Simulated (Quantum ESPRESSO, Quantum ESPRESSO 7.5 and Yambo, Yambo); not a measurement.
**Beyond one shot: AgBr (Bromargyrite)**

How far does self-consistency move the gap of AgBr (Bromargyrite)?

Method: PBE and many-body steps on it, plane waves, in Quantum ESPRESSO 7.5 and Yambo 5.3.0.

## 1. The starting structure

Symmetry: Fm-3m, No. 225, cubic system. Conventional cell: a = 5.774 Å, b = 5.774 Å, c = 5.774 Å, α = 90.00°, β = 90.00°, γ = 90.00°. Nearest to Ag lie 6 Br at 2.89 Å. Nearest to Br lie 6 Ag at 2.89 Å. Farther neighbours and most contacts between anions are not listed.

The cell and positions come from the Crystallography Open Database and are kept as given unless a step says otherwise.

## 2. Empty states on the mesh, 4×4×4 mesh, 127 bands

This step: Quantum ESPRESSO 7.5; DFT, PBE, plane waves, norm-conserving pseudopotentials.

The sums over transitions need many empty states on a uniform mesh; this step solves for them.

File pw.in:

```
&control
  calculation = 'nscf'
  prefix = 'x'
  outdir = 'o'
  pseudo_dir = 'pseudo'
/
&system
  ibrav = 0
  nat = 2
  ntyp = 2
  ecutwfc = 76.0
  nbnd = 127
  force_symmorphic = .true.
/
&electrons
  conv_thr = 1e-9
  electron_maxstep = 80
  diago_full_acc = .true.
  diago_thr_init = 5e-6
/
ATOMIC_SPECIES
  Ag 107.87 Ag.upf
  Br 79.904 Br.upf
CELL_PARAMETERS angstrom
  0.0000000000 2.8872500000 2.8872500000
  2.8872500000 0.0000000000 2.8872500000
  2.8872500000 2.8872500000 0.0000000000
ATOMIC_POSITIONS crystal
  Ag 0.0000000000 0.0000000000 0.0000000000
  Br 0.5000000000 0.5000000000 0.5000000000
K_POINTS automatic
  4 4 4 0 0 0
```

Run with:

```console
$ OMP_NUM_THREADS=1 mpirun -n 4 pw.x -nk 4 -in pw.in > pw.out
```

Output:

```text
Program PWSCF v.7.5 starts

     This program is part of the open-source Quantum ESPRESSO suite
     for quantum simulation of materials; please cite
         "P. Giannozzi et al., J. Phys.:Condens. Matter 21 395502 (2009);
         "P. Giannozzi et al., J. Phys.:Condens. Matter 29 465901 (2017);
         "P. Giannozzi et al., J. Chem. Phys. 152 154105 (2020);
     in publications or presentations arising from this work. More details at

     Atomic positions and unit cell read from directory:
     o/x.save/

     Message from routine setup:
[...]
66.0470  66.8333  67.2346  67.8987  68.3265  68.3265  70.0729  70.0729
     [... 4 further rows ...]
    95.2576  95.3623  95.4875  95.4875  96.9236  96.9236  97.4245  97.4245
    98.2238  98.2238  98.8379  99.1181  99.6655 100.1354 101.9181

          k = 0.3536 0.0000 0.0000 (  3615 PWs)   bands (ev):

     [... further k-points ...]

     highest occupied, lowest unoccupied level (ev):     9.3930   10.0695

     XML data file, pseudopotentials, collected wavefunctions

=------------------------------------------------------------------------------=
   JOB DONE.
=------------------------------------------------------------------------------=
```

It took 8.4 s on 4 MPI ranks of Arm Neoverse V1, shared host; peak memory 0.35 GiB; 33 s of CPU time.

Numbers from this step:

```yaml
gap: 0.6765 eV
k_of_the_valence_top: 0, 0, -0.5
k_of_the_conduction_bottom: 0, 0, 0
least_direct_gap: 2.544 eV
k_points_computed: 8
lowest_point_of_the_top_converged_band_above_the_valence_top: 89.1805 eV
```

On this mesh the gap is 0.676 eV.

The density comes from a self-consistent run that is not shown.

## 3. Conversion and set-up

This step: Yambo 5.3.0; conversion and set-up on PBE, plane waves, norm-conserving pseudopotentials.

The states are converted to the many-body program's format and the q mesh is built.

Run with:

```console
$ (cd o/x.save; p2y > p2y.log; mv SAVE ../..); yambo > setup.log
```

Output:

```text
 Yambo, version 5.3.0

 [02] CORE Variables Setup
 =========================

  [02.01] Unit cells
  ==================

  Cell kind             :  FCC
  Atoms in the cell     :  Ag  Br
  number of Ag atoms    :  1
  number of Br atoms    :  1

  List of atomic masses
  Mass of Ag    :  107.8700
  Mass of Br    :  79.90400

  List of atomic coordinates    : [cc]
  Ag1       :  0.000000  0.000000  0.000000  order 1
  Br1       :  5.456112  5.456112  5.456112  order 2

  Alat factors          :  5.456112  5.456112  5.456112 [a.u.]
  Direct lattice volume :  324.8477 [a.u.]
[...]
==========================================

 IBZ Q-points                                      :   8
 BZ  Q-points                                      :   64

 K/Q-points units:
 rlu = crystal or reduced units; cc = cartesian coordinates; iku = interal k-units

 Q [1]          [rlu]:  0.000000  0.000000  0.000000
 Q [2]          [rlu]:  0.87369E-17  0.87369E-17  0.25000
 Q [3]          [rlu]: -0.17474E-16 -0.17474E-16 -0.50000
[...]
Q [7]          [rlu]: -0.74416E-17 -0.50000     -0.50000
 Q [8]          [rlu]:  0.250000 -0.500000 -0.250000

  [03.01] X indexes
  =================

   [03.01.01] Sigma indexes
   ========================

 [06] Game Over & Game summary
```

## 4. G0W0

Now the one-shot GW correction: screening in the RPA, then the self-energy of the levels asked for.

This step: G0W0 on PBE, plane waves, norm-conserving pseudopotentials.

File gw1.in:

```
HF_and_locXC
gw0
dyson
ppa
em1d
rim_cut
RandQpts= 1000000
RandGvec= 1 RL
EXXRLvcs= 76 Ry
VXCRLvcs= 304 Ry
Chimod= "HARTREE"
% BndsRnXp
 1 | 127 |
%
NGsBlkXp= 14.5 Ry
% LongDrXp
 1 | 1 | 1 |
%
% GbndRnge
 1 | 127 |
%
DysSolver= "n"
ExtendOut
PPAPntXp= 27.21138 eV
% QPkrange
 3 | 3 | 17 | 20 |
 1 | 1 | 17 | 20 |
%
```

Run with:

```console
$ OMP_NUM_THREADS=1 mpirun -n 4 yambo -F gw1.in -J gw1 -C gw1 > gw1.log
```

Output:

```text
 Yambo, version 5.3.0

 [02] CORE Variables Setup
 =========================

  [... cell, symmetries and grids as in the set-up ...]

  [02.05] Energies & Occupations
  ==============================

  [X] === General ===
  [X] Electronic Temperature                        :  0.000000  0.000000 [eV K]
  [X] Bosonic    Temperature                        :  0.000000  0.000000 [eV K]
  [X] Finite Temperature mode                       : no
  [X] El. density                                   :  0.74786E+24 [cm-3]
  [X] Fermi Level                                   :  9.392987 [eV]

  [X] === Gaps and Widths ===
  [X] Conduction Band Min                           :  0.676466 [eV]
  [X] Valence Band Max                              :  0.000000 [eV]
  [X] Filled Bands                                  :  18
  [X] Empty Bands                                   :   19  127
  [X] Direct Gap                                    :  2.544364 [eV]
  [X] Direct Gap localized at k                     :  1
  [X] Indirect Gap                                  :  0.676466 [eV]
  [X] Indirect Gap between kpts                     :  3  1
  [X] Last valence band width                       :  2.238986 [eV]
  [X] 1st conduction band width                     :  4.251732 [eV]

 [03] Transferred momenta grid and indexing
 ==========================================

 IBZ Q-points                                      :   8
 BZ  Q-points                                      :   64

 K/Q-points units:
 rlu = crystal or reduced units; cc = cartesian coordinates; iku = interal k-units

 Q [1]          [rlu]:  0.000000  0.000000  0.000000
 Q [2]          [rlu]:  0.87369E-17  0.87369E-17  0.25000
 Q [3]          [rlu]: -0.17474E-16 -0.17474E-16 -0.50000
 Q [4]          [rlu]:  0.37208E-17  0.25000      0.25000
 Q [5]          [rlu]:  0.80005E-17  0.25000      0.50000
 Q [6]          [rlu]: -0.17474E-16  0.25000     -0.25000
 Q [7]          [rlu]: -0.74416E-17 -0.50000     -0.50000
 Q [8]          [rlu]:  0.250000 -0.500000 -0.250000

 [04] Coloumb potential Random Integration (RIM)
 ===============================================

  [04.01] RIM initialization
  ==========================

  * Diagonal components only detected *

  8 x (sBL volume)        :  0.095449 [a.u.]
  sBZ random points       :  1000000
  Points outside the sBZ  :   7968281
  RL volume               :  0.763589 [a.u.]
  Integrated volume       :  0.766629 [a.u.]

  [04.02] RIM integrals
  =====================

  Gamma point sphere radius             :  0.082897 [a.u.]
  Points outside the sphere             :   800476
  [Int_sBZ(q=0) 1/q^2]*(Vol_sBZ)^(-1/3) =:  7.776341
                                 should be <:  7.795600

  Summary of Coulomb integrals for non-metallic bands |Q|[au] RIM/Bare

  Q [1] 0.100000E-4 0.997530 * Q [2] 0.249326 1.068862
  Q [4] 0.287897 1.068048 * Q [6] 0.407147 1.029920
  Q [5] 0.477423 1.023247 * Q [3] 0.498652 1.020326
  Q [7] 0.575793 1.016898 * Q [8] 0.643756 1.013869

 [05] Dipoles
 ============

  [05.01] Setup: observables and procedures
  =========================================

 [06] Dynamic Dielectric Matrix (PPA)
 ====================================

 [WR./gw1//ndb.pp]---------------------------------------------------------------
  Brillouin Zone Q/K grids (IBZ/BZ)                :    8   64    8   64
  RL vectors                                       :   4477 [WF]
  Coulomb cutoff potential                         : none
  Electronic Temperature                           :  0.000000 [K]
  Bosonic    Temperature                           :  0.000000 [K]
  PPA    diel. fun.  energies                      : Perdew, Burke & Ernzerhof(X)+Perdew, Burke & Ernzerhof(C)
  wavefunctions                                    : Perdew, Burke & Ernzerhof(X)+Perdew, Burke & Ernzerhof(C)
  Global Gauge                                     : length
  X matrix size                                    :  307
  X band range                                     :    1  127
  X e/h energy range                               : -1.000000 -1.000000 [eV]
  X Time ordering                                  : R
  X Hxc Kernel                                     : HARTREE
  X Drude frequency                                :  0.000000  0.000000
  X poles                                          :  100.0000 [o/o]
  RL vectors in the sum                            :   4477
  [r,Vnl] included                                 : yes
  Field direction                                  :  0.577350E-5  0.577350E-5  0.577350E-5
  BZ energy Double Grid                            : no
  BZ energy DbGd points                            : 0
  BZ Q point size factor                           : -1.000000
  X Optical Averaged directions                    : none

 [07] Local Exchange-Correlation + Non-Local Fock
 ================================================

 [VXC] Plane waves :  29123
 [EXS] Plane waves :   3719

 QP @ state[ 1 ] K range:  1  1
 QP @ state[ 1 ] b range:  17  20
 QP @ state[ 2 ] K range:  3  3
 QP @ state[ 2 ] b range:  17  20

 [xc] Functional : Perdew, Burke & Ernzerhof(X)+Perdew, Burke & Ernzerhof(C)
 [xc] LIBXC used to calculate xc functional
  PP Number of Atomic Species                      :  2
  NLCC RL compoments                               :  29123
  PP Number of Atomic Species                      :  2
  NLCC RL compoments                               :  29123

 [xc] E_xc :  -26.50061 [Ha]
      E_xc :  -53.00121 [Ry]

  Local XC kind (lXC) : Perdew, Burke & Ernzerhof(X)+Perdew, Burke & Ernzerhof(C)
  Non-Local XC kind (nlXC) : Hartree-Fock

  Corrections @ K [1] :  [eV]
 <17|nlXC|17> = -19.83227 -0.12793E-18 <17|lXC|17> = -14.89958  0.94408E-16
 <18|nlXC|18> = -19.83222  0.59767E-17 <18|lXC|18> = -14.89959  0.000000
 <19|nlXC|19> = -7.859712 -0.10642E-17 <19|lXC|19> = -11.58100 -0.37763E-15
 <20|nlXC|20> = -6.472508  0.19671E-17 <20|lXC|20> = -11.58768 -0.18882E-15

  Corrections @ K [3] :  [eV]
 <17|nlXC|17> = -26.10638  0.58399E-17 <17|lXC|17> = -20.90963  0.47204E-16
 <18|nlXC|18> = -26.10637  0.50458E-18 <18|lXC|18> = -20.90963 -0.47204E-16
 <19|nlXC|19> = -5.384865  0.43303E-17 <19|lXC|19> = -9.309766 -0.47204E-16
 <20|nlXC|20> = -9.471653 -0.82204E-18 <20|lXC|20> = -14.51292 -0.27290E-16

 [08] Dyson equation: Newton solver
 ==================================

  [08.01] G0W0 (W PPA)
  ====================

  [  GW  ] Bands range     :    1  127
  [GW/PPA] G damping       :  0.100000 [eV]

  QP @ state[ 1 ] K range:  1  1
  QP @ state[ 1 ] b range:  17  20
  QP @ state[ 2 ] K range:  3  3
  QP @ state[ 2 ] b range:  17  20

   Sc/G bands                                       :    1  127
   Sc/G damping                                     :  0.100000 ev
   Sc bands terminator                              : no
   Sx RL components                                 :   3719

   QP @ state[ 1 ] K range                          :  1  1
   QP @ state[ 1 ] b range                          :  17  20
   QP @ state[ 2 ] K range                          :  3  3
   QP @ state[ 2 ] b range                          :  17  20
   GF energies kind                                 : Perdew, Burke & Ernzerhof(X)+Perdew, Burke & Ernzerhof(C)
   GF WF`s kind                                     : Perdew, Burke & Ernzerhof(X)+Perdew, Burke & Ernzerhof(C)
   Xs energies kind                                 : Perdew, Burke & Ernzerhof(X)+Perdew, Burke & Ernzerhof(C)
   Xs WF`s kind                                     : Perdew, Burke & Ernzerhof(X)+Perdew, Burke & Ernzerhof(C)

 [11] Game Over & Game summary
```

This step gave:

```yaml
g0w0_gap_on_the_points_computed: 2.043 eV
starting_gap_on_the_mesh: 0.6765 eV
k_of_the_valence_top: 0, 0, -0.5
k_of_the_conduction_bottom: 0, 0, 0
least_direct_g0w0_gap_on_the_computed_points: 4.433 eV
z_at_the_valence_top: 0.8019
z_at_the_conduction_bottom: 0.8281
```

The gap on the mesh goes from 0.68 eV to 2.04 eV, a correction of +1.37 eV.

## 5. evGW0, cycle 1

This step: evGW0 on PBE, plane waves, norm-conserving pseudopotentials.

gw3.in, as its differences from gw1.in of step 4:

```diff
@@ -25,4 +25,4 @@
 % QPkrange
- 3 | 3 | 17 | 20 |
- 1 | 1 | 17 | 20 |
+ 1 | 8 | 11 | 22 |
 %
+GfnQPdb= "E < ./gw2/ndb.QP"
```

Run with:

```console
$ OMP_NUM_THREADS=1 mpirun -n 4 yambo -F gw3.in -J gw3,gw1_W -C gw3 > gw3.log
```

Output:

```text
 Yambo, version 5.3.0

 [02] CORE Variables Setup
 =========================

  [... cell, symmetries and grids as in the set-up ...]

  [02.05] Energies & Occupations
  ==============================

  [X] === General ===
  [X] Electronic Temperature                        :  0.000000  0.000000 [eV K]
  [X] Bosonic    Temperature                        :  0.000000  0.000000 [eV K]
  [X] Finite Temperature mode                       : no
  [X] El. density                                   :  0.74786E+24 [cm-3]
  [X] Fermi Level                                   :  9.392987 [eV]

  [X] === Gaps and Widths ===
  [X] Conduction Band Min                           :  0.676466 [eV]
  [X] Valence Band Max                              :  0.000000 [eV]
  [X] Filled Bands                                  :  18
  [X] Empty Bands                                   :   19  127
  [X] Direct Gap                                    :  2.544364 [eV]
  [X] Direct Gap localized at k                     :  1
  [X] Indirect Gap                                  :  0.676466 [eV]
  [X] Indirect Gap between kpts                     :  3  1
  [X] Last valence band width                       :  2.238986 [eV]
  [X] 1st conduction band width                     :  4.251732 [eV]

 [03] Transferred momenta grid and indexing
 ==========================================

 IBZ Q-points                                      :   8
 BZ  Q-points                                      :   64

 K/Q-points units:
 rlu = crystal or reduced units; cc = cartesian coordinates; iku = interal k-units

 Q [1]          [rlu]:  0.000000  0.000000  0.000000
 Q [2]          [rlu]:  0.87369E-17  0.87369E-17  0.25000
 Q [3]          [rlu]: -0.17474E-16 -0.17474E-16 -0.50000
[...]
[G+QP] Indirect Gap                               :  2.043031 [eV]
  [G+QP] Indirect Gap between kpts                  :  3  1
  [G+QP] Last valence band width                    :  2.390312 [eV]
  [G+QP] 1st conduction band width                  :  4.207776 [eV]

  [coarse-grid] Minimum Bare Gap        [ev]:  0.676466
  [coarse-grid] Minimum Gap Correction  [ev]:  1.366565

  Eqp @ K [1]
  -97.03722 -65.20333 -65.20333 -65.20297 -65.20297 -65.20297 -57.64774 -57.64774
  -57.64774 -15.92875  -2.45352  -2.45358  -2.45359  -2.42349  -2.42350  -2.39038
   -2.39036  -2.39036   2.04298  11.86592  11.86597  11.86624  12.92207  13.45468
[...]
Eqp @ K [2]
[...]
Eqp @ K [3]
[...]
Eqp @ K [4]
[...]
Eqp @ K [5]
[...]
[... 2 further k-points ...]
  Eqp @ K [8]
[...]
16.71281  17.63638  20.92257  20.92257  20.92798  21.80411  23.93479  23.93479
   24.36997  25.09083  28.19417  29.76417  29.83989  29.83989  31.02297  31.02297

 [07] Dipoles
 ============

  [07.01] Setup: observables and procedures
  =========================================

 [08] Dynamic Dielectric Matrix (PPA)
 ====================================

   Sc/G bands                                       :    1  127
   Sc/G damping                                     :  0.100000 ev
   Sc bands terminator                              : no
   Sx RL components                                 :   3719

   QP @ state[ 1 ] K range                          :   1   8
   QP @ state[ 1 ] b range                          :  11  22
   GF energies kind                                 : Perdew, Burke & Ernzerhof(X)+Perdew, Burke & Ernzerhof(C)+ E < ./gw2/ndb.QP + @E Fit
   GF WF`s kind                                     : Perdew, Burke & Ernzerhof(X)+Perdew, Burke & Ernzerhof(C)
   Xs energies kind                                 : Perdew, Burke & Ernzerhof(X)+Perdew, Burke & Ernzerhof(C)
   Xs WF`s kind                                     : Perdew, Burke & Ernzerhof(X)+Perdew, Burke & Ernzerhof(C)

 [13] Game Over & Game summary
```

This step gave:

```
quasiparticle gap on the mesh                         : 2.193 eV
gap of the density functional on the mesh             : 0.6765 eV
k of the valence top                                  : 0, 0, -0.5
k of the conduction bottom                            : 0, 0, 0
least direct quasiparticle gap on the computed points : 4.618 eV
Z at the valence top                                  : 0.8043
Z at the conduction bottom                            : 0.8402
```

Against G0W0 in Yambo (4×4×4 mesh, 127 bands, screening to 197.3 eV, Godby-Needs plasmon pole), the gap moves by +0.150 eV.

The program's own table gives 2.411 eV, which is too large where the input levels are shifted: this version takes Σc at the unshifted level E₀, yet steps from the shifted one. The value above is the Newton step from E₀, E₀ + Z(Σc + Σx − Vxc), rebuilt from the printed columns.

## 6. evGW0, cycle 2

The corrected levels of the last cycle go back in.

gw4.in, as its differences from gw3.in of step 5:

```diff
@@ -27,2 +27,2 @@
 %
-GfnQPdb= "E < ./gw2/ndb.QP"
+GfnQPdb= "E < ./gw3_fix/ndb.QP"
```

Run with:

```console
$ OMP_NUM_THREADS=1 mpirun -n 4 yambo -F gw4.in -J gw4,gw1_W -C gw4 > gw4.log
```

Output:

```text
 Yambo, version 5.3.0

 [02] CORE Variables Setup
 =========================

  [... cell, symmetries and grids as in the set-up ...]

  [02.05] Energies & Occupations
  ==============================

  [X] === General ===
  [X] Electronic Temperature                        :  0.000000  0.000000 [eV K]
  [X] Bosonic    Temperature                        :  0.000000  0.000000 [eV K]
  [X] Finite Temperature mode                       : no
  [X] El. density                                   :  0.74786E+24 [cm-3]
[...]
Sx RL components                                 :   3719

   QP @ state[ 1 ] K range                          :   1   8
   QP @ state[ 1 ] b range                          :  11  22
   GF energies kind                                 : Perdew, Burke & Ernzerhof(X)+Perdew, Burke & Ernzerhof(C)+ E < ./gw2/ndb.QP + @E Fit+ E < ./gw3_fix/
   GF WF`s kind                                     : Perdew, Burke & Ernzerhof(X)+Perdew, Burke & Ernzerhof(C)
   Xs energies kind                                 : Perdew, Burke & Ernzerhof(X)+Perdew, Burke & Ernzerhof(C)
   Xs WF`s kind                                     : Perdew, Burke & Ernzerhof(X)+Perdew, Burke & Ernzerhof(C)

 [13] Game Over & Game summary
```

Numbers from this step:

```yaml
quasiparticle_gap_on_the_mesh: 2.211 eV
gap_of_the_density_functional_on_the_mesh: 0.6765 eV
k_of_the_valence_top: 0, 0, -0.5
k_of_the_conduction_bottom: 0, 0, 0
least_direct_quasiparticle_gap_on_the_computed_points: 4.638 eV
```

Against the cycle before, the gap moves by +0.018 eV.

The program's own table gives 2.451 eV, which is too large where the input levels are shifted: this version takes Σc at the unshifted level E₀, yet steps from the shifted one. The value above is the Newton step from E₀, E₀ + Z(Σc + Σx − Vxc), rebuilt from the printed columns.

(Continued in part 2 of 2.)

[Paths, hosts, dates, memory and timing lines, banners, echoed tables and standing remarks are left out of the program output.]

[Logs are printed without paths, hosts, clocks, repeated set-up lines and the standing remarks that a program may print on its own settings, such as how far it seeks lower states.]

[Runs of the session that timed out or met a known fault of the program may be left out.]

[Hosts, paths, dates, database ids (printed as entryN), source tags and the programs' standing remarks are cut or masked in the printed files.]
